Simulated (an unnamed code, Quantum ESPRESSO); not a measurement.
**TbAl (Pm-3m): what a setting does to the phonons**

Which settings are enough for the phonons of TbAl (Pm-3m)?

Program: Quantum ESPRESSO 7.5. Level of theory: DFT PBEsol, scalar-relativistic, plane waves, PseudoDojo norm-conserving, 4f in core pseudopotentials. Results are calculated unless marked as measured.

## (1) Set-up

It takes space group Pm-3m (No. 221, cubic). The conventional cell has a = 3.602 Å, b = 3.602 Å, c = 3.602 Å, α = 90.00°, β = 90.00°, γ = 90.00°. Nearest to Tb lie 8 Al at 3.12 Å. Nearest to Al lie 8 Tb at 3.12 Å. Farther neighbours are not listed.

## (2) A probe with smearing

A cheap run with smearing and empty bands tells whether the crystal has a gap, which decides between fixed occupations and smearing later on.

The input, probe.in:

```
 &control
    calculation='scf',
    prefix='x',
    outdir='./tmp',
    pseudo_dir='./pseudo',
    tprnfor=.true.,
    tstress=.true.,
    verbosity='high',
 /
 &system
    ibrav=1,
    celldm(1)=6.80636075,
    nat=2,
    ntyp=2,
    ecutwfc=42.0,
    input_dft='pbesol',
    occupations='smearing',
    smearing='gaussian',
    degauss=0.01,
 /
 &electrons
    conv_thr=1.0d-07,
    mixing_beta=0.7,
    electron_maxstep=100,
 /
ATOMIC_SPECIES
 Tb    158.9254  Tb.upf
 Al     26.9815  Al.upf
ATOMIC_POSITIONS crystal
 Tb     0.500000000   0.500000000   0.500000000
 Al     0.000000000   0.000000000   0.000000000
K_POINTS automatic
 6 6 6 0 0 0
```

Started as:

```console
OMP_NUM_THREADS=1 mpirun -n 4 pw.x -nk 4 -in probe.in > probe.out
```

The log of the run:

```text
[banners, grids, parts of the stress and lines that vanish by symmetry left out]
Program PWSCF v.7.5
     IMPORTANT: XC functional enforced from input :
     Exchange-correlation= PBESOL
                           (   1   4  10   8   0   0   0)
[...]
kinetic-energy cutoff     =      42.0000  Ry
     charge density cutoff     =     168.0000  Ry
     scf convergence threshold =      1.0E-07
[...]
Exchange-correlation= PBESOL
                           (   1   4  10   8   0   0   0)
[...]
48 Sym. Ops., with inversion, found
[...]
(     0          1          0      )
                  (     0          0          1      )
[...]
(  0.0000000  1.0000000  0.0000000 )
                  (  0.0000000  0.0000000  1.0000000 )
[...]
(     0         -1          0      )
[...]
(  0.0000000 -1.0000000  0.0000000 )
[...]
(     0          0          1      )
                  (     1          0          0      )
[...]
( -1.0000000  0.0000000  0.0000000 )
                  (  0.0000000  1.0000000  0.0000000 )
[...]
number of k points=    20  Gaussian smearing, width (Ry)=  0.0100
[...]
End of self-consistent calculation
[...]
the Fermi energy is     9.8140 ev
!    total energy              =     -89.79891960 Ry
[...]
convergence has been achieved in   6 iterations
[...]
atom    1 type  1   force =     0.00000000    0.00000000    0.00000000
     atom    2 type  2   force =     0.00000000    0.00000000    0.00000000
[...]
Total force =     0.000000     Total SCF correction =     0.000000
[...]
total   stress  (Ry/bohr**3)                   (kbar)     P=      -25.30
[...]
XML data file, charge density, pseudopotentials, collected wavefunctions

   JOB DONE.
```

Run time: 1.7 s. Hardware: 4 MPI ranks of Arm Neoverse V2, shared host; 6.2 s of CPU time.

This step gave:

| Quantity | Value |
| --- | --- |
| volume per atom | 23.36 Å³ |
| pressure | -2.530 GPa |
| gap on the k-mesh | 0 eV |

No gap opens on this mesh, so smearing is kept; the start stands at -2.5 GPa.

## (3) Relaxing the cell and atoms

Frequencies change by per cents with a per cent of volume, so the structure is first brought to rest at this level of theory.

The input, relax.in:

```
 &control
    calculation='vc-relax',
    prefix='x',
    outdir='./tmp',
    pseudo_dir='./pseudo',
    tprnfor=.true.,
    tstress=.true.,
    forc_conv_thr=2.0d-05,
    etot_conv_thr=1.0d-07,
    nstep=40,
 /
 &system
    ibrav=1,
    celldm(1)=6.80636075,
    nat=2,
    ntyp=2,
    ecutwfc=42.0,
    input_dft='pbesol',
    occupations='smearing',
    smearing='mv',
    degauss=0.02,
 /
 &electrons
    conv_thr=1.0d-11,
    mixing_beta=0.7,
    electron_maxstep=100,
 /
 &ions
 /
 &cell
    press_conv_thr=0.1,
 /
ATOMIC_SPECIES
 Tb    158.9254  Tb.upf
 Al     26.9815  Al.upf
ATOMIC_POSITIONS crystal
 Tb     0.500000000   0.500000000   0.500000000
 Al     0.000000000   0.000000000   0.000000000
K_POINTS automatic
 8 8 8 0 0 0
```

Started as:

```console
OMP_NUM_THREADS=1 mpirun -n 4 pw.x -nk 4 -in relax.in > relax.out
```

The log of the run:

```text
[banners, grids, parts of the stress and lines that vanish by symmetry left out]
[banner, memory and clock lines left out]
Program PWSCF v.7.5

[...]
Exchange-correlation= PBESOL
                           (   1   4  10   8   0   0   0)
[...]
kinetic-energy cutoff     =      42.0000  Ry
     charge density cutoff     =     168.0000  Ry
     scf convergence threshold =      1.0E-11
[...]
energy convergence thresh.=      1.0E-07
     force convergence thresh. =      2.0E-05
     press convergence thresh. =      1.0E-01
     Exchange-correlation= PBESOL
                           (   1   4  10   8   0   0   0)
[...]
48 Sym. Ops., with inversion, found
[...]
number of k points=    35  Marzari-Vanderbilt smearing, width (Ry)=  0.0200
[...]
End of self-consistent calculation
[...]
the Fermi energy is     9.7778 ev
!    total energy              =     -89.79932844 Ry
[...]
convergence has been achieved in   9 iterations
[...]
atom    1 type  1   force =     0.00000000    0.00000000    0.00000000
     atom    2 type  2   force =     0.00000000    0.00000000    0.00000000
     Total force =     0.000000     Total SCF correction =     0.000000
[...]
total   stress  (Ry/bohr**3)                   (kbar)     P=      -24.57
[...]
number of bfgs steps    =   0
[...]
CELL_PARAMETERS (alat=  6.80636075)
[...]
ATOMIC_POSITIONS (crystal)
Tb               0.5000000000        0.5000000000        0.5000000000
Al               0.0000000000        0.0000000000        0.0000000000
[...]
New effective cutoffs (rho, wfc):  169.29   42.35
[...]
End of self-consistent calculation
[...]
the Fermi energy is     9.9216 ev
!    total energy              =     -89.79987655 Ry
[...]
convergence has been achieved in   5 iterations
[...]
atom    1 type  1   force =     0.00000000    0.00000000    0.00000000
     atom    2 type  2   force =     0.00000000    0.00000000    0.00000000
     Total force =     0.000000     Total SCF correction =     0.000000
[...]
total   stress  (Ry/bohr**3)                   (kbar)     P=      -16.35
[...]
number of bfgs steps    =   1
[...]
CELL_PARAMETERS (alat=  6.80636075)
[...]
ATOMIC_POSITIONS (crystal)
Tb               0.5000000000        0.5000000000        0.5000000000
Al               0.0000000000        0.0000000000        0.0000000000
[...]
New effective cutoffs (rho, wfc):  171.44   42.89
[...]
End of self-consistent calculation
[...]
the Fermi energy is    10.1402 ev
!    total energy              =     -89.80026883 Ry
[...]
convergence has been achieved in   8 iterations
[...]
atom    1 type  1   force =     0.00000000    0.00000000    0.00000000
     atom    2 type  2   force =     0.00000000    0.00000000    0.00000000
     Total force =     0.000000     Total SCF correction =     0.000000
[...]
total   stress  (Ry/bohr**3)                   (kbar)     P=       -3.23
[...]
number of bfgs steps    =   2
[...]
CELL_PARAMETERS (alat=  6.80636075)
[...]
ATOMIC_POSITIONS (crystal)
[...]
New effective cutoffs (rho, wfc):  171.97   43.02
[...]
End of self-consistent calculation
[...]
the Fermi energy is    10.1937 ev
!    total energy              =     -89.80028379 Ry
[...]
convergence has been achieved in   7 iterations
[...]
atom    1 type  1   force =     0.00000000    0.00000000    0.00000000
     atom    2 type  2   force =     0.00000000    0.00000000    0.00000000
     Total force =     0.000000     Total SCF correction =     0.000000
[...]
total   stress  (Ry/bohr**3)                   (kbar)     P=        0.10
[...]
number of bfgs steps    =   3
[...]
CELL_PARAMETERS (alat=  6.80636075)
[...]
ATOMIC_POSITIONS (crystal)
[...]
New effective cutoffs (rho, wfc):  171.95   43.01
[...]
End of self-consistent calculation
[...]
the Fermi energy is    10.1921 ev
!    total energy              =     -89.80028380 Ry
[...]
convergence has been achieved in   5 iterations
[...]
atom    1 type  1   force =     0.00000000    0.00000000    0.00000000
     atom    2 type  2   force =     0.00000000    0.00000000    0.00000000
     Total force =     0.000000     Total SCF correction =     0.000000
[...]
total   stress  (Ry/bohr**3)                   (kbar)     P=       -0.00
[...]
bfgs converged in   5 scf cycles and   4 bfgs steps
[...]
End of BFGS Geometry Optimization
     Final enthalpy           =     -89.8002838050 Ry
     File ./tmp/x.bfgs deleted, as requested
[...]
CELL_PARAMETERS (alat=  6.80636075)
[...]
ATOMIC_POSITIONS (crystal)
Tb               0.5000000000        0.5000000000        0.5000000000
Al               0.0000000000        0.0000000000        0.0000000000
[...]
Final scf calculation at the relaxed structure.
[...]
kinetic-energy cutoff     =      42.0000  Ry
     charge density cutoff     =     168.0000  Ry
     scf convergence threshold =      1.0E-13
[...]
press convergence thresh. =      1.0E-01
     Exchange-correlation= PBESOL
                           (   1   4  10   8   0   0   0)
[...]
48 Sym. Ops., with inversion, found
[...]
number of k points=    35  Marzari-Vanderbilt smearing, width (Ry)=  0.0200
[...]
c_bands:  1 eigenvalues not converged
[...]
End of self-consistent calculation
[...]
the Fermi energy is    10.1921 ev
!    total energy              =     -89.79998993 Ry
[...]
convergence has been achieved in  10 iterations
[...]
atom    1 type  1   force =     0.00000000    0.00000000    0.00000000
     atom    2 type  2   force =     0.00000000    0.00000000    0.00000000
     Total force =     0.000000     Total SCF correction =     0.000000
[...]
total   stress  (Ry/bohr**3)                   (kbar)     P=       -1.30
[...]
XML data file, charge density, pseudopotentials, collected wavefunctions
```

Run time: 10 s. Hardware: 4 MPI ranks.

Step by step:

```
step  energy less that of the first step (eV)  largest force (eV/Å)  pressure (GPa)  volume (Å³)
   1                                   0.0000                0.0000           -2.46        46.72
   2                                  -0.0075                0.0000           -1.64        46.14
   3                                  -0.0128                0.0000           -0.32        45.28
   4                                  -0.0130                0.0000            0.01        45.07
   5                                  -0.0130                0.0000            0.00        45.08
   6                                  -0.0090                0.0000           -0.13        45.08
```

```
conventional cell, symmetrised  before  after  change
                         a (Å)   3.602  3.559  -1.2 %
                         b (Å)   3.602  3.559  -1.2 %
                         c (Å)   3.602  3.559  -1.2 %
              volume (Å³/atom)   23.36  22.54  -3.5 %
```

The relaxed structure:

```cif
data_structure
_symmetry_space_group_name_H-M 'P 1'
_symmetry_Int_Tables_number 1
_cell_length_a 3.5589
_cell_length_b 3.5589
_cell_length_c 3.5589
_cell_angle_alpha 90.000
_cell_angle_beta 90.000
_cell_angle_gamma 90.000
_cell_volume 45.08
loop_
_atom_site_label
_atom_site_type_symbol
_atom_site_fract_x
_atom_site_fract_y
_atom_site_fract_z
_atom_site_occupancy
Tb1 Tb 0.50000 0.50000 0.50000 1
Al2 Al 0.00000 0.00000 0.00000 1
```

The last row of the table of steps is pw.x's closing run on a basis chosen anew for the final cell, so its energy can jump.

Numbers from this step:

```yaml
volume_per_atom: 22.54 Å³
pressure: -0.13 GPa
```

The volume changes by -3.5 % from the cell with which this run began.

## (4) Self-consistent run for the response

Perturbation theory inherits every error of the wavefunctions, so the threshold is set near the limit of the arithmetic. Smearing stays on, as the first look found no gap above 0.3 eV.

The input, scf.in:

```
 &control
    calculation='scf',
    prefix='x',
    outdir='./tmp',
    pseudo_dir='./pseudo',
    tprnfor=.true.,
    tstress=.true.,
 /
 &system
    ibrav=1,
    celldm(1)=6.72530188,
    nat=2,
    ntyp=2,
    ecutwfc=42.0,
    input_dft='pbesol',
    occupations='smearing',
    smearing='mv',
    degauss=0.02,
 /
 &electrons
    conv_thr=1.0d-12,
    mixing_beta=0.7,
    electron_maxstep=100,
 /
ATOMIC_SPECIES
 Tb    158.9254  Tb.upf
 Al     26.9815  Al.upf
ATOMIC_POSITIONS crystal
 Tb     0.500000000   0.500000000   0.500000000
 Al     0.000000000   0.000000000   0.000000000
K_POINTS automatic
 8 8 8 0 0 0
```

Started as:

```console
OMP_NUM_THREADS=1 mpirun -n 4 pw.x -nk 4 -in scf.in > scf.out
```

The log of the run:

```text
[banners, grids, parts of the stress and lines that vanish by symmetry left out]
[banner, memory and clock lines left out]
Program PWSCF v.7.5

[...]
Exchange-correlation= PBESOL
                           (   1   4  10   8   0   0   0)
[...]
kinetic-energy cutoff     =      42.0000  Ry
     charge density cutoff     =     168.0000  Ry
     scf convergence threshold =      1.0E-12
[...]
Exchange-correlation= PBESOL
                           (   1   4  10   8   0   0   0)
[...]
48 Sym. Ops., with inversion, found
[...]
number of k points=    35  Marzari-Vanderbilt smearing, width (Ry)=  0.0200
[...]
End of self-consistent calculation
[...]
the Fermi energy is    10.1921 ev
!    total energy              =     -89.79998993 Ry
[...]
convergence has been achieved in  10 iterations
[...]
atom    1 type  1   force =     0.00000000    0.00000000    0.00000000
     atom    2 type  2   force =     0.00000000    0.00000000    0.00000000
     Total force =     0.000000     Total SCF correction =     0.000000
[...]
total   stress  (Ry/bohr**3)                   (kbar)     P=       -1.30
[...]
XML data file, charge density, pseudopotentials, collected wavefunctions
```

The job ended after 2.8 s (4 MPI ranks; 11 s of CPU time).

The cell stands at -0.13 GPa, close enough for phonons.

## (5) Linear response at Γ

At q = 0 one unit cell holds all displacements; symmetry groups them into irreducible representations that are solved one by one. With smeared occupations no response to a homogeneous field can be asked.

The input, ph.in:

```
phonons
 &inputph
    prefix='x',
    outdir='./tmp',
    fildyn='g.dyn',
    tr2_ph=1.0d-18,
    alpha_mix(1)=0.4,
    nmix_ph=8,
 /
0.000000000 0.000000000 0.000000000
```

Started as:

```console
OMP_NUM_THREADS=1 mpirun -n 4 ph.x -nk 4 -in ph.in > ph.out
```

The log of the run:

```text
[banners, grids, parts of the stress and lines that vanish by symmetry left out]
[banner, memory and clock lines left out]
Program PHONON v.7.5

     ./tmp/x.save/

     IMPORTANT: XC functional enforced from input :
     Exchange-correlation= PBESOL
                           (   1   4  10   8   0   0   0)
     Any further DFT definition will be discarded
     Please, verify this is what you really want

     G-vector sticks info

     Reading collected, re-writing distributed wavefunctions in ./tmp/

     Number and degeneracy of irreps per q-point
       N         xq(1)         xq(2)         xq(3)   N irreps
       1   0.000000000   0.000000000   0.000000000       2
        3   3

     Calculation of q =    0.0000000   0.0000000   0.0000000

     phonons

     bravais-lattice index     =            1
     lattice parameter (alat)  =       6.7253  a.u.
     unit-cell volume          =     304.1833 (a.u.)^3
     number of atoms/cell      =            2
     number of atomic types    =            2
     kinetic-energy cut-off    =      42.0000  Ry
     charge density cut-off    =     168.0000  Ry
     convergence threshold     =      1.0E-18
     beta                      =       0.4000
     number of iterations used =            8
     Exchange-correlation= PBESOL
                           (   1   4  10   8   0   0   0)

     celldm(1)=    6.72530  celldm(2)=    0.00000  celldm(3)=    0.00000
     celldm(4)=    0.00000  celldm(5)=    0.00000  celldm(6)=    0.00000

     crystal axes: (cart. coord. in units of alat)
               a(1) = (  1.0000  0.0000  0.0000 )
               a(2) = (  0.0000  1.0000  0.0000 )
               a(3) = (  0.0000  0.0000  1.0000 )

     reciprocal axes: (cart. coord. in units 2 pi/alat)
               b(1) = (  1.0000  0.0000  0.0000 )
               b(2) = (  0.0000  1.0000  0.0000 )
               b(3) = (  0.0000  0.0000  1.0000 )

     Atoms inside the unit cell:

     Cartesian axes

     site n.  atom      mass           positions (alat units)
        1  Tb    158.9254   tau(    1) = (    0.50000    0.50000    0.50000  )
        2  Al     26.9815   tau(    2) = (    0.00000    0.00000    0.00000  )

     Computing dynamical matrix for
                    q = (   0.0000000   0.0000000   0.0000000 )

     49 Sym.Ops. (with q -> -q+G )

     G cutoff =  192.4745  (  11075 G-vectors)     FFT grid: ( 27, 27, 27)

     number of k points=    35  Marzari-Vanderbilt smearing, width (Ry)=  0.0200
                       cart. coord. in units 2pi/alat
        k(    1) = (   0.0000000   0.0000000   0.0000000), wk =   0.0039062
        k(    2) = (   0.0000000   0.0000000   0.1250000), wk =   0.0234375
        k(    3) = (   0.0000000   0.0000000   0.2500000), wk =   0.0234375
        [... further k-points left out ...]

     PseudoPot. # 1 for Tb read from file:
     ./pseudo/Tb.upf
     Pseudo is Norm-conserving + core correction, Zval = 11.0
     Using radial grid of 1792 points,  7 beta functions with:
                l(1) =   0
                l(2) =   0
                l(3) =   1
                l(4) =   1
                l(5) =   2
                l(6) =   2
                l(7) =   3

     PseudoPot. # 2 for Al read from file:
     ./pseudo/Al.upf
     Pseudo is Norm-conserving + core correction, Zval =  3.0
     Using radial grid of 1876 points,  6 beta functions with:
                l(1) =   0
                l(2) =   0
                l(3) =   1
                l(4) =   1
                l(5) =   2
                l(6) =   2

     Mode symmetry, O_h (m-3m)  point group:

     Atomic displacements:
     There are    2 irreducible representations

     Representation     1      3 modes -  To be done

     Representation     2      3 modes -  To be done

     Alpha used in Ewald sum =   1.7000

     Representation #   1 modes #   1   2   3

     Self-consistent Calculation
      thresh= 1.000E-02 alpha_mix =  0.400 |ddv_scf|^2 =  3.603E-08
      thresh= 1.898E-05 alpha_mix =  0.400 |ddv_scf|^2 =  2.196E-09
      thresh= 4.686E-06 alpha_mix =  0.400 |ddv_scf|^2 =  2.612E-10
      thresh= 1.616E-06 alpha_mix =  0.400 |ddv_scf|^2 =  1.561E-12
      thresh= 1.249E-07 alpha_mix =  0.400 |ddv_scf|^2 =  1.431E-13
      thresh= 3.783E-08 alpha_mix =  0.400 |ddv_scf|^2 =  1.643E-14
      thresh= 1.282E-08 alpha_mix =  0.400 |ddv_scf|^2 =  7.574E-17
      thresh= 8.703E-10 alpha_mix =  0.400 |ddv_scf|^2 =  3.874E-18
      thresh= 1.968E-10 alpha_mix =  0.400 |ddv_scf|^2 =  2.644E-20

     End of self-consistent calculation

     Convergence has been achieved

     Representation #   2 modes #   4   5   6

     Self-consistent Calculation
      thresh= 1.000E-02 alpha_mix =  0.400 |ddv_scf|^2 =  2.959E-06
      thresh= 1.720E-04 alpha_mix =  0.400 |ddv_scf|^2 =  1.114E-07
      thresh= 3.338E-05 alpha_mix =  0.400 |ddv_scf|^2 =  5.788E-09
      thresh= 7.608E-06 alpha_mix =  0.400 |ddv_scf|^2 =  1.046E-10
      thresh= 1.023E-06 alpha_mix =  0.400 |ddv_scf|^2 =  2.311E-12
      thresh= 1.520E-07 alpha_mix =  0.400 |ddv_scf|^2 =  5.002E-13
      thresh= 7.073E-08 alpha_mix =  0.400 |ddv_scf|^2 =  3.042E-15
      thresh= 5.516E-09 alpha_mix =  0.400 |ddv_scf|^2 =  1.541E-17
      thresh= 3.925E-10 alpha_mix =  0.400 |ddv_scf|^2 =  7.619E-19

     End of self-consistent calculation

     Convergence has been achieved

     Number of q in the star =    1
     List of q in the star:
          1   0.000000000   0.000000000   0.000000000

     Diagonalizing the dynamical matrix

     q = (    0.000000000   0.000000000   0.000000000 )

 **************************************************************************
     freq (    1) =      -0.038964 [THz] =      -1.299712 [cm-1]
     freq (    2) =      -0.038964 [THz] =      -1.299712 [cm-1]
     freq (    3) =      -0.038964 [THz] =      -1.299712 [cm-1]
     freq (    4) =       6.810055 [THz] =     227.158981 [cm-1]
     freq (    5) =       6.810055 [THz] =     227.158981 [cm-1]
     freq (    6) =       6.810055 [THz] =     227.158981 [cm-1]
 **************************************************************************

     Mode symmetry, O_h (m-3m)  point group:

     freq (   1-   3) =         -1.3  [cm-1]   --> T_1u G_15  G_4- I
     freq (   4-   6) =        227.2  [cm-1]   --> T_1u G_15  G_4- I
```

Run time: 21 s. Hardware: 4 MPI ranks.

Read from the output:

```yaml
largest_acoustic_frequency_at_the_zone_centre_before_the_sum_rule: -1.3 cm⁻¹
highest_optical_zone_centre_mode_no_lo_to_term: 227.2 cm⁻¹
lowest_optical_zone_centre_mode: 227.2 cm⁻¹
```

Optical modes; normalised displacements of the dynamical-matrix file. Modes at Γ, with each element's share of the kinetic energy:

```csv
mode,frequency (cm⁻¹),symmetry,Tb %,Al %
1,227.2,T1u,15,85
2,227.2,T1u,15,85
3,227.2,T1u,15,85
```

Displacements in mode 2 (227.2 cm⁻¹), the largest set to 1:
```
Tb1  0.00  0.00 -0.17
Al2  0.00  0.00  1.00
```

The acoustic modes at Γ come out as far as 1.3 cm⁻¹ from zero, where they should vanish, a small numerical error.

[end of part 1 of 4]

[Host names and launcher messages were left out of these logs when they were recorded.]

[Logs are printed without paths, hosts, clocks, repeated set-up lines and the standing remarks that a program may print on its own settings, such as how far it seeks lower states.]

[Hosts, paths, dates, database ids (printed as entryN), source tags and the programs' standing remarks are cut or masked in the printed files.]
